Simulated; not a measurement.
# What TiNi (Pm-3m) distorts into, part 2 of 3

Aim: this structure of TiNi (Pm-3m) is to be tested for unstable modes, and one is followed downhill.

DFT PBEsol, scalar-relativistic, plane waves, PAW.

So far, highest frequency on the path or at a solved wavevector (cm⁻¹): step 2 (the dispersion) 290. Also lowest frequency on the path (cm⁻¹): step 2 -93.1.

## Step 4: The mode frozen in, largest atomic shift 0.14 Å

The atoms are moved along the unstable eigenvector, the largest shift by 0.14 Å, with the cell fixed.

File input.yaml:

```yaml
crystal:
  lattice:
    - [-2.9696097514, 0.0, 0.0]
    - [0.0, -2.9696097514, -2.9696097514]
    - [0.0, -2.9696097514, 2.9696097514]
  atoms:
    - { symbol: Ti, position: [0.5, 0.0029132852, 0.4888073989] }
    - { symbol: Ti, position: [0.5, 0.4970867148, 0.0111926011] }
    - { symbol: Ni, position: [1.0, 0.5083971326, 0.53226109] }
    - { symbol: Ni, position: [1.0, -0.0083971326, -0.03226109] }
kpoints:
  mp_grid: { grid: [14, 10, 10] }
hamiltonian:
  xc: pbesol
scf:
  occupations: { method: methfessel_paxton, width: 0.15 }
output:
  forces: true
  stress: true
  eigenvalues: true
```

Started as:

```
dft run input.yaml --threads 4 --pin off --max-ram 7168MiB --backend cpu --events-out ev --progress --plain --runs-dir out
```

Numbers of over 12 decimals in the logs are rounded to 6 here.

Log:

```text
[...]
Crystal: 4 atoms, lattice volume = 52.375 Å³
Basis set: ecut = 420 eV, 1021 PW (Γ), exchange–correlation on 40×60×60 points (8 copies of the dense FFT grid, shifted against one another)
Bands: 36, of which v1, the nominal top of the filled ones, is band 30 counted from 1 (29 counted from 0)
Symmetry: 4 space group operations
[...]
k-points: 416 of 1400
[...]
k-point 0: bands = [... 26 lower, 15.3509, 15.9263, 17.0531, 17.1218, 17.2029, 17.2327, 17.6310, 19.0458, ... 2 higher]
  k-point 1: bands = [... 26 lower, 15.2293, 15.7988, 16.9495, 17.0696, 17.1368, 17.2262, 17.6828, 18.9914, ... 2 higher]
  k-point 2: bands = [... 26 lower, 14.9258, 15.4064, 16.6948, 17.0398, 17.0928, 17.2566, 17.6270, 18.7815, ... 2 higher]
  k-point 415: bands = [... 26 lower, 15.8818, 15.9272, 17.1135, 17.1437, 17.1687, 17.1901, 17.6263, 17.6725, ... 2 higher]
[key lines of the parts left out:]
SCF converged after 7 iterations
Free energy (F): -16559.226673 eV
Fermi energy:    16.666665 eV
P = ⅓ Tr σ = 0.2738 GPa (2.738 kbar)
```

Wall time 7.6 s (4 threads of Arm Neoverse V2, shared host); peak memory 0.8 GiB.

Numbers from this step:

```
pressure                         : 0.2738 GPa
energy from the undistorted cell : -4.584 meV/atom
```

The energy, extrapolated to zero smearing, is -4.58 meV/atom against the undistorted cell.

The run ends at a pressure of 0.27 GPa, with forces up to 0.036 eV/Å.

## Step 5: Energy along the mode, all amplitudes (two of the runs are shown above)

An imaginary frequency means negative curvature, so the energy should fall and then rise again as anharmonic terms take over.

Numbers from this step:

| Quantity | Value |
| --- | --- |
| depth at the lowest point sampled | 4.584 meV/atom |
| largest atomic shift at that point | 0.14 Å |

Energy from the parent against largest atomic shift:

| largest atomic shift (Å) | energy from the parent (meV/atom) |
| --- | --- |
| 0.000 | 0 |
| 0.040 | -0.675 |
| 0.080 | -2.31 |
| 0.140 | -4.58 |
| 0.220 | -1.34 |
| 0.320 | 26.1 |

Displacement at unit largest shift by atom:

| atom | x (Å) | y (Å) | z (Å) | size |
| --- | --- | --- | --- | --- |
| Ti1 | 0.000 | 0.176 | -0.299 | 0.347 |
| Ti2 | 0.000 | -0.176 | 0.299 | 0.347 |
| Ni3 | 0.000 | -0.862 | 0.506 | 1.000 |
| Ni4 | 0.000 | 0.862 | -0.506 | 1.000 |

The lowest of the steps tried is at 0.14 Å, 4.58 meV/atom below the parent; the bottom of the well need not coincide with a step.

## Step 6: Relaxation from the frozen mode

Starting from the lowest point found, all atoms and the cell are let go, so that strain and other modes of the same symmetry can join in.

Changes to input.yaml since step 4:

```diff
@@ -20 +20,6 @@
   eigenvalues: true
+relax:
+  adjacent_minimum: "off"
+  f_tol: 0.002
+  max_steps: 120
+  cell: { stress_tol: 0.03 }
```

Log:

```text
[...]
Crystal: 4 atoms, lattice volume = 52.375 Å³
Basis set: ecut = 420 eV, 1021 PW (Γ), exchange–correlation on 40×60×60 points (8 copies of the dense FFT grid, shifted against one another)
Bands: 36, of which v1, the nominal top of the filled ones, is band 30 counted from 1 (29 counted from 0)
Symmetry: 4 space group operations
[...]
k-points: 416 of 1400
[...]
SCF iter   1: F=—  HF=-16559.252644 eV  |F-HF|=—  |Δ(HF+E_count)|=         —  Δρ=2.64e-2  dr2=2.31e-1  ethr=1.77e-3  ⟨swp⟩=3.2  Hψ=44758  notcnv=0
[...]
SCF iter   7: F=-16559.226673 eV  HF=-16559.226673 eV  |F-HF|=1.18e-8  |Δ(HF+E_count)|=   9.54e-9  S|Δr|=    0.00e0  Δρ=5.30e-6  dr2=1.34e-8  ethr=1.67e-10  ⟨swp⟩=4.2  Hψ=51342  notcnv=0
SCF 1 converged in 7 iterations: F = -16559.226673 eV  dr2 = 1.34e-8
[...]
relax step   1: F+E_penalty+E_count = -16559.22667304 eV  Δ(F+E_penalty+E_count) = +0.000e0 eV  max|allowed force component| = 3.295e-2 eV/Å  Δτ_max = 0.0000 Å  P = +0.274 GPa  Ω = 52.375 Å³  (7 SCF iters, dr2 threshold 1.00e-7 eV, accepted)
Crystal: 4 atoms, lattice volume = 52.449 Å³
Basis set: ecut = 420 eV, 1015 PW (Γ), exchange–correlation on 40×60×60 points (8 copies of the dense FFT grid, shifted against one another)
[...]
SCF iter   6: F=-16559.241730 eV  HF=-16559.241730 eV  |F-HF|=1.95e-8  |Δ(HF+E_count)|=   1.63e-7  S|Δr|=    0.00e0  Δρ=8.18e-6  dr2=3.22e-8  ethr=6.67e-10  ⟨swp⟩=5.5  Hψ=63459  notcnv=0
SCF 2 converged in 6 iterations: F = -16559.241730 eV  dr2 = 3.22e-8
relax step   2: F+E_penalty+E_count = -16559.24173041 eV  Δ(F+E_penalty+E_count) = -1.506e-2 eV  max|allowed force component| = 1.032e-1 eV/Å  Δτ_max = 0.0105 Å  P = -0.124 GPa  Ω = 52.449 Å³  energy of the carried Pulay correction = -1.552e-5 eV  (6 SCF iters, dr2 threshold 4.00e-7 eV, accepted)
Crystal: 4 atoms, lattice volume = 52.427 Å³
Basis set: ecut = 420 eV, 1007 PW (Γ), exchange–correlation on 40×60×60 points (8 copies of the dense FFT grid, shifted against one another)
[...]
SCF iter   6: F=-16559.261837 eV  HF=-16559.261837 eV  |F-HF|=3.75e-8  |Δ(HF+E_count)|=   1.88e-7  S|Δr|=    0.00e0  Δρ=1.32e-5  dr2=8.22e-8  ethr=6.67e-10  ⟨swp⟩=6.1  Hψ=64972  notcnv=0
SCF 3 converged in 6 iterations: F = -16559.261837 eV  dr2 = 8.22e-8
relax step   3: F+E_penalty+E_count = -16559.26183673 eV  Δ(F+E_penalty+E_count) = -2.011e-2 eV  max|allowed force component| = 1.580e-1 eV/Å  Δτ_max = 0.0168 Å  P = -0.253 GPa  Ω = 52.427 Å³  energy of the carried Pulay correction = -1.088e-5 eV  (6 SCF iters, dr2 threshold 4.00e-7 eV, accepted)
[... from here on, the SCF cycles and remarks between the steps are left out ...]
relax step   4: F+E_penalty+E_count = -16559.28206269 eV  Δ(F+E_penalty+E_count) = -2.023e-2 eV  max|allowed force component| = 1.657e-1 eV/Å  Δτ_max = 0.0206 Å  P = -0.308 GPa  Ω = 52.393 Å³  energy of the carried Pulay correction = -3.733e-6 eV  (6 SCF iters, dr2 threshold 4.00e-7 eV, accepted)
relax step   5: F+E_penalty+E_count = -16559.28375874 eV  Δ(F+E_penalty+E_count) = -1.696e-3 eV  max|allowed force component| = 5.087e-1 eV/Å  Δτ_max = 0.1233 Å  P = +2.113 GPa  Ω = 51.896 Å³  energy of the carried Pulay correction = +1.024e-4 eV  (8 SCF iters, dr2 threshold 4.00e-7 eV, accepted)
relax step   6: F+E_penalty+E_count = -16559.32972485 eV  Δ(F+E_penalty+E_count) = -4.597e-2 eV  max|allowed force component| = 1.475e-1 eV/Å  Δτ_max = 0.0584 Å  P = -0.734 GPa  Ω = 52.409 Å³  energy of the carried Pulay correction = -7.172e-6 eV  (7 SCF iters, dr2 threshold 4.00e-7 eV, accepted)
relax step   7: F+E_penalty+E_count = -16559.34602183 eV  Δ(F+E_penalty+E_count) = -1.630e-2 eV  max|allowed force component| = 8.125e-2 eV/Å  Δτ_max = 0.0429 Å  P = -0.088 GPa  Ω = 52.147 Å³  energy of the carried Pulay correction = +4.857e-5 eV  (7 SCF iters, dr2 threshold 4.00e-7 eV, accepted)
relax step   8: F+E_penalty+E_count = -16559.34767804 eV  Δ(F+E_penalty+E_count) = -1.656e-3 eV  max|allowed force component| = 7.302e-2 eV/Å  Δτ_max = 0.0193 Å  P = +0.503 GPa  Ω = 51.823 Å³  energy of the carried Pulay correction = +1.181e-4 eV  (7 SCF iters, dr2 threshold 4.00e-7 eV, accepted)
relax step   9: F+E_penalty+E_count = -16559.34931219 eV  Δ(F+E_penalty+E_count) = -1.634e-3 eV  max|allowed force component| = 8.399e-2 eV/Å  Δτ_max = 0.0056 Å  P = -0.006 GPa  Ω = 51.979 Å³  energy of the carried Pulay correction = +8.468e-5 eV  (6 SCF iters, dr2 threshold 4.00e-7 eV, accepted)
relax step  10: F+E_penalty+E_count = -16559.35106919 eV  Δ(F+E_penalty+E_count) = -1.757e-3 eV  max|allowed force component| = 3.393e-2 eV/Å  Δτ_max = 0.0089 Å  P = +0.156 GPa  Ω = 51.879 Å³  energy of the carried Pulay correction = +1.061e-4 eV  (6 SCF iters, dr2 threshold 4.00e-7 eV, accepted)
relax step  11: F+E_penalty+E_count = -16559.35143605 eV  Δ(F+E_penalty+E_count) = -3.669e-4 eV  max|allowed force component| = 3.043e-3 eV/Å  Δτ_max = 0.0052 Å  P = -0.044 GPa  Ω = 51.873 Å³  energy of the carried Pulay correction = +1.072e-4 eV  (6 SCF iters, dr2 threshold 3.77e-7 eV, accepted)
relax step  12: F+E_penalty+E_count = -16559.35126216 eV  Δ(F+E_penalty+E_count) = +1.739e-4 eV  max|allowed force component| = 8.666e-3 eV/Å  Δτ_max = 0.0038 Å  P = +0.427 GPa  Ω = 51.750 Å³  energy of the carried Pulay correction = +1.337e-4 eV  (6 SCF iters, dr2 threshold 4.11e-8 eV, rejected (line search))
relax step  13: F+E_penalty+E_count = -16559.35146473 eV  Δ(F+E_penalty+E_count) = -2.868e-5 eV  max|allowed force component| = 4.880e-4 eV/Å  Δτ_max = 0.0011 Å  P = -0.005 GPa  Ω = 51.872 Å³  energy of the carried Pulay correction = +1.075e-4 eV  (8 SCF iters, accepted)
relax step  14: F+E_penalty+E_count = -16559.35501735 eV  Δ(F+E_penalty+E_count) = -3.553e-3 eV  max|allowed force component| = 4.845e-4 eV/Å  Δτ_max = 0.0000 Å  P = +0.208 GPa  Ω = 51.872 Å³  stress off target by 5.26e-1 GPa  SCF on the basis re-selected at this cell (its energy is not comparable with the rows above)  (8 SCF iters)
relax step  15: F+E_penalty+E_count = -16559.35523625 eV  Δ(F+E_penalty+E_count) = -2.189e-4 eV  max|allowed force component| = 8.413e-4 eV/Å  Δτ_max = 0.0017 Å  P = +0.020 GPa  Ω = 51.919 Å³  energy of the carried Pulay correction = -9.662e-6 eV  (4 SCF iters, dr2 threshold 4.00e-7 eV, accepted)
relax step  16: F+E_penalty+E_count = -16559.35523867 eV  Δ(F+E_penalty+E_count) = -2.418e-6 eV  max|allowed force component| = 5.253e-5 eV/Å  Δτ_max = 0.0002 Å  P = -0.001 GPa  Ω = 51.924 Å³  energy of the carried Pulay correction = -1.082e-5 eV  (4 SCF iters, dr2 threshold 9.48e-9 eV, accepted)
[...]
SCF iter   5: F=-16559.355250 eV  HF=-16559.355250 eV  |F-HF|=7.28e-12  |Δ(HF+E_count)|=  3.64e-12  S|Δr|=    0.00e0  Δρ=9.75e-8  dr2=1.17e-11  ethr=1.00e-12  ⟨swp⟩=4.0  Hψ=69318  notcnv=0
SCF 17 converged in 5 iterations: F = -16559.355250 eV  dr2 = 1.17e-11
relax step  17: F+E_penalty+E_count = -16559.35525017 eV  Δ(F+E_penalty+E_count) = -1.150e-5 eV  max|allowed force component| = 2.579e-5 eV/Å  Δτ_max = 0.0000 Å  P = -0.001 GPa  Ω = 51.924 Å³  stress off target by 2.23e-3 GPa  SCF on the basis re-selected at this cell (its energy is not comparable with the rows above)  (5 SCF iters)
[...]
SCF converged after 5 iterations
[...]
Free energy (F): -16559.355250 eV
[...]
Internal energy: -16559.353267 eV  (E = F + TS)
E sigma→0 (E₀):  -16559.354754 eV
Entropy (-TS):   -0.001983 eV (-0.496 meV/atom)
Fermi energy:    16.705976 eV
Step filling:    the computed levels leave a gap of 0.0000 eV = 0.0 smearing widths at the electron count; against every level under it full and every level over it empty, smearing changes F+E_penalty+E_count by -2.325 meV and its σ→0 estimate by -1.830 meV
[...]
--- Forces (eV/Å), atoms counted from 1 ---
  atom   1  Ti    -0.00000000     0.00002502    -0.00001423
  atom   2  Ti     0.00000000    -0.00002502     0.00001423
  atom   3  Ni    -0.00000000    -0.00002579    -0.00000465
  atom   4  Ni     0.00000000     0.00002579     0.00000465
  max |Σ_I F_I| component: 6.78e-21 eV/Å
--- Stress (GPa, compression-positive) ---
       -0.002227      -0.000000      -0.000000
       -0.000000       0.000577      -0.000882
       -0.000000      -0.000882      -0.000000
  P = ⅓ Tr σ = -0.0006 GPa (-0.006 kbar)
--- Band table (eV; the first three rows and the last of 416) ---
  k-point 0: bands = [... 26 lower, 15.1721, 15.3013, 16.1427, 16.6658, 16.9033, 17.0317, 17.4673, 19.3842, ... 2 higher]
  k-point 1: bands = [... 26 lower, 15.1143, 15.2388, 16.0702, 16.6486, 16.8969, 17.0212, 17.3882, 19.3517, ... 2 higher]
  k-point 2: bands = [... 26 lower, 15.1032, 15.1428, 15.9388, 16.6088, 16.8579, 16.9916, 17.2432, 18.9930, ... 2 higher]
  k-point 415: bands = [... 26 lower, 16.3651, 16.3651, 17.3488, 17.3488, 17.7037, 17.7037, 18.1785, 18.1785, ... 2 higher]
--- Relaxed structure (15 steps of the walk, 14 accepted, 2 SCFs on fresh bases) ---
  F+E_penalty+E_count = -16559.35525017 eV   max|allowed force component| = 2.579e-5 eV/Å   (the final SCF, on the basis selected at the relaxed cell)
  cell:  # Å, volume = 51.9245 Å³
    - [-2.696284, 0.0, 0.0]
    - [0.0, -2.969751, -2.969766]
    - [0.0, -3.242308, 3.242324]
  atoms:
    - { symbol: Ti, position: [0.500000, -5.76353318626488e-7, 0.466061] }
    - { symbol: Ti, position: [0.500000, 0.500001, 0.033939] }
    - { symbol: Ni, position: [1.000000, 0.499999, 0.568665] }
    - { symbol: Ni, position: [1.000000, 1.3601984436423242e-6, -0.068665] }
```

Wall time 2.8 min (4 threads); peak memory 0.85 GiB; 11 min of CPU time.

The steps of the relaxation:

| step | energy less that of the first step (eV) | largest force component (eV/Å) | pressure (GPa) | volume (Å³) |
| --- | --- | --- | --- | --- |
| 1 | 0.0000 | 0.0329 | 0.27 | 52.38 |
| 2 | -0.0151 | 0.1032 | -0.12 | 52.45 |
| 3 | -0.0352 | 0.1580 | -0.25 | 52.43 |
| 4 | -0.0554 | 0.1657 | -0.31 | 52.39 |
| 5 | -0.0571 | 0.5087 | 2.11 | 51.90 |
| 6 | -0.1031 | 0.1475 | -0.73 | 52.41 |
| 7 | -0.1193 | 0.0813 | -0.09 | 52.15 |
| 8 | -0.1210 | 0.0730 | 0.50 | 51.82 |
| 9 | -0.1226 | 0.0840 | -0.01 | 51.98 |
| 10 | -0.1244 | 0.0339 | 0.16 | 51.88 |
| 11 | -0.1248 | 0.0030 | -0.04 | 51.87 |
| 12 | -0.1246 | 0.0087 | 0.43 | 51.75 |
| 13 | -0.1248 | 0.0005 | 0.00 | 51.87 |
| 14* | -0.1283 | 0.0005 | 0.21 | 51.87 |
| 15 | -0.1286 | 0.0008 | 0.02 | 51.92 |
| 16 | -0.1286 | 0.0001 | 0.00 | 51.92 |
| 17* | -0.1286 | 0.0000 | 0.00 | 51.92 |

Relaxation steps marked * repeat the geometry before them on a plane-wave basis chosen anew for their cell, so energy and pressure can jump there. Relaxation step 12 was tried and not accepted.

The run keeps the 4 symmetry operations that it works with, so distortions that break them were not tested.

| cell as run | before | after | change |
| --- | --- | --- | --- |
| a (Å) | 2.970 | 2.696 | -9.2 % |
| b (Å) | 4.200 | 4.200 | +0.0 % |
| c (Å) | 4.200 | 4.585 | +9.2 % |
| volume (Å³/atom) | 13.09 | 12.98 | -0.9 % |

The atoms that moved most (Å, as changes of fractional coordinates times the final cell):

| atom | dx | dy | dz | length |
| --- | --- | --- | --- | --- |
| Ni3 | 0.000 | -0.093 | 0.143 | 0.171 |
| Ni4 | 0.000 | 0.093 | -0.143 | 0.171 |
| Ti1 | 0.000 | 0.082 | -0.065 | 0.105 |
| Ti2 | 0.000 | -0.082 | 0.065 | 0.105 |

Final coordinates:

```xyz
4
Lattice="-2.6963 0.0000 0.0000 0.0000 -2.9698 -2.9698 0.0000 -3.2423 3.2423" Properties=species:S:1:pos:R:3 pbc="T T T"
Ti   -1.3481   -1.5111    1.5111
Ti   -1.3481   -1.5949   -1.3748
Ni   -2.6963   -3.3287    0.3589
Ni   -2.6963    0.2226   -0.2226
```

This step gave:

- pressure: -5.50e-4 GPa
- volume per atom: 12.98 Å³

The distorted start has space group P2/m; the relaxation ends in Pmma.

## Step 7: The new phase in its own primitive cell

The relaxed structure is symmetrised, reduced to its primitive cell and relaxed tightly, as its phonons need.

input.yaml, the sections that differ from step 6:

```yaml
crystal:
  lattice:
    - [4.1998728382, 0.0, 0.0]
    - [0.0, 2.6962838558, 0.0]
    - [0.0, 0.0, 4.5853272485]
  atoms:
    - { symbol: Ti, position: [0.75, 0.5, 0.2839392973] }
    - { symbol: Ti, position: [0.25, 0.5, 0.7160607027] }
    - { symbol: Ni, position: [0.25, 0.0, 0.1813352969] }
    - { symbol: Ni, position: [0.75, 0.0, 0.8186647031] }
kpoints:
  mp_grid: { grid: [10, 14, 8] }
relax:
  adjacent_minimum: "off"
  f_tol: 0.001
  max_steps: 60
  cell: { stress_tol: 0.01 }
# hamiltonian, scf, output: as in step 6
```

Log:

```text
[...]
Crystal: 4 atoms, lattice volume = 51.924 Å³
Basis set: ecut = 420 eV, 1033 PW (Γ), exchange–correlation on 60×40×64 points (8 copies of the dense FFT grid, shifted against one another)
Bands: 36, of which v1, the nominal top of the filled ones, is band 30 counted from 1 (29 counted from 0)
Symmetry: 8 space group operations
[...]
k-points: 240 of 1120
[...]
--- Relaxed structure (5 steps of the walk, 4 accepted, 1 SCFs on fresh bases) ---
[...]
cell:  # Å, volume = 51.9288 Å³
    - [4.198295, 0, 1.4536575248917237e-19]
    - [0, 2.698188, 0]
    - [1.5870707794405066e-19, 0, 4.584191]
  atoms:
    - { symbol: Ti, position: [0.75, 0.500000, 0.283762] }
    - { symbol: Ti, position: [0.25, 0.500000, 0.716238] }
    - { symbol: Ni, position: [0.25, 0, 0.181406] }
    - { symbol: Ni, position: [0.75, 0, 0.818594] }
[key lines of the parts left out:]
SCF converged after 4 iterations
Free energy (F): -16559.356768 eV
Fermi energy:    16.704924 eV
P = ⅓ Tr σ = 0.0007 GPa (0.007 kbar)
```

It took 29 s on 4 threads; peak memory 0.65 GiB; 1.9 min of CPU time.

Little changed from the start: no atom moved by 0.005 Å and no cell edge by 0.1 %.

This step gave:

| Item | Value |
| --- | --- |
| pressure | 6.73e-4 GPa |

The largest force component left is 0.081 meV/Å and the pressure is 0.001 GPa, within the tolerances set. The cell now holds 12.98 Å³/atom.

(Part 2 of 3 ends here.)

[Logs are printed without paths, hosts, clocks, repeated set-up lines and the standing remarks that a program may print on its own settings, such as how far it seeks lower states.]

[Hosts, paths, dates, database ids (printed as entryN), source tags and the programs' standing remarks are cut or masked in the printed files.]
